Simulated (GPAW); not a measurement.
## KClO3 (R3m): the Cl K absorption edge

How does the Cl K edge of KClO3 (R3m) move when the bonds are compressed or stretched?

Method: X-ray absorption from dipole matrix elements to empty bands, plane-wave PAW LDA, in GPAW 26.7.0.

**1. The structure**

Symmetry: R3m, No. 160, trigonal system. Conventional cell: a = 5.824 Å, b = 5.824 Å, c = 9.105 Å, α = 90.00°, β = 90.00°, γ = 120.00°. Nearest to K lie 9 O at 2.92 to 3.06 Å. Cl has 3 O at 1.51 Å nearest. O has 1 Cl at 1.51 Å and 3 K at 2.92 to 3.06 Å nearest. Farther neighbours and most contacts between anions are not listed.

**2. Ground state of the crystal**

A plain self-consistent run shows whether there is a gap, which decides the set-up of the core-hole run.

scf.py

```python
import numpy as np
from ase import Atoms
from ase.parallel import parprint, paropen
from gpaw import GPAW, PW, FermiDirac, Mixer, MixerDif, setup_paths
from gpaw.test import gen
setup_paths.insert(0, '.')
gen('Cl', name='nch1s', xcname='LDA', corehole=(1, 0, 0), write_xml=True)
from gpaw.mpi import world
world.barrier()

atoms = Atoms('KClO3',
    cell=[[2.9120082, 1.68124872, 3.0349034],
     [-2.9120082, 1.68124872, 3.0349034],
     [0, -3.36249744, 3.0349034]],
    scaled_positions=[[0.981463, 0.981463, 0.981463],
     [0.489136, 0.489136, 0.489136],
     [0.412752, 0.412752, 0.828861],
     [0.412752, 0.828861, 0.412752],
     [0.828861, 0.412752, 0.412752]],
    pbc=True)
atoms.calc = calc = GPAW(legacy_gpaw=True, mode=PW(500), xc='LDA', setups={1: 'nch1s'},
    kpts={'size': (6, 6, 6), 'gamma': True}, occupations=FermiDirac(0.05),
    charge=0, mixer=Mixer(0.1, 5, 50), maxiter=150,
    convergence={'density': 0.0001}, txt='scf.txt')
energy = atoms.get_potential_energy() + calc.get_reference_energy()
ef = calc.get_fermi_level()
out = dict(energy=energy, fermi=ef, forces=atoms.get_forces().tolist())
parprint(f'all-electron energy {energy:.4f} eV, Fermi level {ef:.4f} eV')
ev = np.array([[calc.get_eigenvalues(k, s) for k in range(len(calc.get_ibz_k_points()))] for s in range(calc.get_number_of_spins())])
out['homo'], out['lumo'], out['counts'] = ev[ev < ef].max(), ev[ev > ef].min(), sorted(set((ev < ef).sum((0, 2)).tolist()))
out['filled'] = (ev[:, 0] < ef).sum(1).tolist()
import json
with paropen('out.json', 'w') as f:
    json.dump(out, f)
```

Started as:

```sh
OMP_NUM_THREADS=1 mpirun -n 2 gpaw python scf.py
```

Numbers of over 12 decimals in the logs are rounded to 6 here.

The program printed:

```text
Input parameters:
  convergence: {density: 0.0001}
  kpts: {gamma: True,
         size: (6, 6, 6)}
  maxiter: 150
  mixer: {backend: pulay,
          beta: 0.1,
          method: separate,
          nmaxold: 5,
          weight: 50}
  mode: {ecut: 500.0,
         name: pw}
  occupations: {fixmagmom: False,
                name: fermi-dirac,
                width: 0.05}
  setups: {1: nch1s}

Initialize ...

[... PAW data sets ...]

Reference energy: -34943.523827  # eV

Spin-paired calculation

[... convergence settings ...]
Symmetries present (total): 2
  [... symmetry matrices ...]

216 k-points: 6 x 6 x 6 Monkhorst-Pack grid + [1/12,1/12,1/12]
68 k-points in the irreducible part of the Brillouin zone
       k-points in crystal coordinates                weights
   0:     0.00000000    0.00000000    0.00000000          1/216
   1:     0.00000000    0.00000000    0.16666667          2/216
   2:     0.00000000    0.00000000    0.33333333          2/216
   3:     0.00000000    0.00000000    0.50000000          1/216
   4:     0.16666667   -0.16666667    0.00000000          2/216
   5:     0.16666667   -0.16666667    0.16666667          4/216
   6:     0.16666667   -0.16666667    0.33333333          4/216
   7:     0.16666667   -0.16666667    0.50000000          2/216
   8:     0.16666667    0.00000000   -0.33333333          4/216
   9:     0.16666667    0.00000000   -0.16666667          4/216
          ...
  67:     0.50000000    0.50000000    0.50000000          1/216

Wave functions: Plane wave expansion
  Cutoff energy: 500.000 eV
  Number of coefficients (min, max): 2253, 2291
  Pulay-stress correction: 0.000000 eV/Ang^3 (de/decut=0.000000)
  Using FFTW library
  Wavefunction extrapolation:
    Improved wavefunction reuse through dual PAW basis

Occupation numbers: Fermi-Dirac:
  width: 0.0500  # eV

Eigensolver
   Davidson(niter=2)

Densities:
  Coarse grid: 24*24*24 grid
  Fine grid: 48*48*48 grid
  Total Charge: 0.000000

Density mixing:
  Method: separate
  Backend: pulay
  Linear mixing parameter: 0.1
  old densities: 5
  Width of damping distribution: 1.1
  Damping of long wavelength oscillations: 50

[... Hamiltonian set-up ...]
Number of atoms: 5
Number of atomic orbitals: 21
Number of bands in calculation: 21
Number of valence electrons: 34
Bands to converge: occupied

... initialized

Initializing position-dependent things.

Density initialized from atomic densities
Creating initial wave functions:
  21 bands from LCAO basis set

           K

         O     O
           Cl
          O

Atomic positions and initial magnetic moments

Positions:
   0 K      0.000000   -0.000000    8.935936    ( 0.0000,  0.0000,  0.0000)
   1 Cl    -0.000000    0.000000    4.453442    ( 0.0000,  0.0000,  0.0000)
   2 O      0.000000   -1.399165    5.020838    ( 0.0000,  0.0000,  0.0000)
   3 O     -1.211713    0.699583    5.020838    ( 0.0000,  0.0000,  0.0000)
   4 O      1.211713    0.699583    5.020838    ( 0.0000,  0.0000,  0.0000)

Unit cell:
           periodic     x           y           z      points  spacing
  1. axis:    yes    2.912008    1.681249    3.034903    24     0.1838
  2. axis:    yes   -2.912008    1.681249    3.034903    24     0.1838
  3. axis:    yes    0.000000   -3.362497    3.034903    24     0.1838

  Lengths:   4.529573   4.529573   4.529573
  Angles:   80.015030  80.015030  80.015030

Effective grid spacing dv^(1/3) = 0.1861

iter:   1   -27.822483
iter:   2   -25.695662   -0.84  -0.92
iter:   3   -23.892132   -0.77  -1.05
iter:   4   -23.863014   -1.59  -1.40
iter:   5   -23.809941   -2.38  -1.71
iter:   6   -23.810122   -3.78  -2.43
iter:   7   -23.808876c  -3.68  -2.57
iter:   8   -23.808640c  -4.70  -2.87
iter:   9   -23.808807c  -4.58  -3.00
iter:  10   -23.808506c  -4.59  -2.99
iter:  11   -23.808498c  -5.78  -3.71
iter:  12   -23.808495c  -6.59  -3.92
iter:  13   -23.808493c  -6.76  -4.02c
iter:  14   -23.808493c  -7.66c -4.33c

Converged after 14 iterations.

Dipole moment: (0.000000, -0.000000, 6.314377) |e|*Ang

Energy contributions relative to reference atoms: (reference = -34943.523827)

Kinetic:         +1.845361
Potential:       +4.450704
External:        +0.000000
XC:             -29.547352
Entropy (-ST):   -0.000000
Local:           -0.557206
SIC:             +0.000000
--------------------------
Free energy:    -23.808493
Extrapolated:   -23.808493

Showing only first 2 kpts
 Kpt  Band  Eigenvalues  Occupancy
  0    15     -0.19087    2.00000
  0    16      0.11003    2.00000
  0    17      5.90504    0.00000
  0    18      7.19785    0.00000

  1    15     -0.09870    2.00000
  1    16      0.06188    2.00000
  1    17      6.17463    0.00000
  1    18      7.00803    0.00000

Fermi level: 2.91929

Gap: 5.045 eV
Transition (v -> c):
  (s=0, k=67, n=16, [0.50, 0.50, 0.50]) -> (s=0, k=67, n=17, [0.50, 0.50, 0.50])
No difference between direct/indirect transitions

Forces in eV/Ang:
  0 K     0.00000   -0.00000    0.12705
  1 Cl    0.00000    0.00000    0.11831
  2 O     0.00000    0.14882   -0.08110
  3 O     0.12888   -0.07441   -0.08110
  4 O    -0.12888   -0.07441   -0.08110
Scalar-relativistic atomic LDA calculation for Cl (Chlorine, Z=17)
Core hole in 1s state (1s occupation: 2.0)
450 radial gridpoints.
|------------------------------------------------|
|------------------------------------------------|
[... the atom generator's iteration count ...]

Energy contributions:
-------------------------
Kinetic:     +461.711596
XC:           -26.712365
Potential:   -895.068763
-------------------------
Total:       -460.069532

state      eigenvalue         ekin         rmax
-----------------------------------------------
1s^2.0 :  -100.742161   137.761138        0.060
2s^2.0 :    -9.249220    21.499282        0.363
2p^6.0 :    -7.042117    20.643037        0.301
3s^2.0 :    -0.760282     3.449200        1.278
3p^5.0 :    -0.319739     2.486826        1.424
-----------------------------------------------
(units: Bohr and Hartree)

Generating PAW setup
Kinetic energy of the core from tauc = 443.785911
Cutoffs:
rc(s)=1.500
rc(p)=1.500
rc(d)=1.500
rc(vbar)=1.350
rc(comp)=1.500
rc(nct)=1.500

Kinetic energy of the core states: 442.379064
Charge: 0.0
Core electrons: 10.0
Valence electrons: 7.0
Pseudo-core charge: 0.174518
Shape function alpha=4.444
Pseudo-electron charge 7.502891
state    eigenvalue         norm
--------------------------------
3s(2) :    -0.760282     1.143215
*s    :     0.239718
3p(5) :    -0.319739     1.008389
*p    :     0.680261
*d    :     0.000000
--------------------------------

Diagonalizing with gridspacing h=0.050

state   all-electron     PAW
-------------------------------
3s:      -0.760282    -0.760987
3p:      -0.319739    -0.320416
*d:                    0.046341
*f:                    0.076040
-------------------------------
all-electron energy -34967.3323 eV, Fermi level 2.9193 eV
```

Wall time 47 s (2 MPI ranks of Arm Neoverse N1, shared host); peak memory 0.22 GiB; 94 s of CPU time.

The mesh shows a gap of 5.04 eV, so the hole is first treated in a charged cell, without the excited electron.

**3. Supercell without a hole, the energy reference**

The photon energy needs a difference of total energies, so the cell and mesh of the coming hole run are first run without a hole.

Changes to scf.py since step 2:

```diff
@@ -10,14 +10,19 @@
 
-atoms = Atoms('KClO3',
-    cell=[[2.9120082, 1.68124872, 3.0349034],
-     [-2.9120082, 1.68124872, 3.0349034],
-     [0, -3.36249744, 3.0349034]],
-    scaled_positions=[[0.981463, 0.981463, 0.981463],
-     [0.489136, 0.489136, 0.489136],
-     [0.412752, 0.412752, 0.828861],
-     [0.412752, 0.828861, 0.412752],
-     [0.828861, 0.412752, 0.412752]],
+atoms = Atoms('K2Cl2O6',
+    cell=[[-5.8240164, 0, 0],
+     [2.9120082, -5.04374615, 0],
+     [2.9120082, -1.68124872, 6.0698068]],
+    scaled_positions=[[0.4907315, 0.5092685, 0.4721945],
+     [0.9907315, 0.0092685, 0.9721945],
+     [0.244568, 0.755432, 0.733704],
+     [0.744568, 0.255432, 0.233704],
+     [0.4144305, 0.0016785, 0.8271825],
+     [0.9144305, 0.5016785, 0.3271825],
+     [0.4144305, 0.5855695, 0.8271825],
+     [0.9144305, 0.0855695, 0.3271825],
+     [0.9983215, 0.5855695, 0.8271825],
+     [0.4983215, 0.0855695, 0.3271825]],
     pbc=True)
-atoms.calc = calc = GPAW(legacy_gpaw=True, mode=PW(500), xc='LDA', setups={1: 'nch1s'},
-    kpts={'size': (6, 6, 6), 'gamma': True}, occupations=FermiDirac(0.05),
+atoms.calc = calc = GPAW(legacy_gpaw=True, mode=PW(500), xc='LDA', setups={2: 'nch1s'},
+    kpts={'size': (4, 4, 4), 'gamma': True}, occupations=FermiDirac(0.02),
     charge=0, mixer=Mixer(0.1, 5, 50), maxiter=150,
```

The program printed:

```text
Input parameters:
  convergence: {density: 0.0001}
  kpts: {gamma: True,
         size: (4, 4, 4)}
  maxiter: 150
  mixer: {backend: pulay,
          beta: 0.1,
          method: separate,
          nmaxold: 5,
          weight: 50}
  mode: {ecut: 500.0,
         name: pw}
  occupations: {fixmagmom: False,
                name: fermi-dirac,
                width: 0.02}
  setups: {2: nch1s}

Initialize ...

[...]
<dir> UserWarning: Initial realspace grid (32,32,36) inconsistent with symmetries.
  warnings.warn(
<dir> UserWarning: Using symmetrized grid: (36,36,36).

  warnings.warn('Using symmetrized grid: ({},{},{}).\n'.format(*N_c))
<dir> UserWarning: Initial realspace grid (32,32,36) inconsistent with symmetries.
  warnings.warn(
<dir> UserWarning: Using symmetrized grid: (36,36,36).

  warnings.warn('Using symmetrized grid: ({},{},{}).\n'.format(*N_c))
all-electron energy -69934.6709 eV, Fermi level 2.9191 eV
[key lines of the parts left out:]
Converged after 14 iterations.
Dipole moment: (-13.539188, 7.816864, 6.048145) |e|*Ang
Free energy:    -47.623286
Fermi level: 2.91912
```

Elapsed: 1.8 min, on 2 MPI ranks; peak memory 0.3 GiB.

Reference energy: -69934.671 eV with the cores included.

(Part 1 of 3 ends here.)

[Banner, clock and machine lines of the logs are left out without a mark of their own.]

[Logs are printed without paths, hosts, clocks, repeated set-up lines and the standing remarks that a program may print on its own settings, such as how far it seeks lower states.]

[Hosts, paths, dates, database ids (printed as entryN), source tags and the programs' standing remarks are cut or masked in the printed files.]

[Lists of maxima count a maximum above −3 eV only where it reaches 4 % of the highest in the window and stands out from its surroundings by 2 % of it (1.5 % where it reaches 55 %); shoulders and weaker maxima are passed over, and of the rest the first, up to two pre-edge ones and the few strongest are named.]
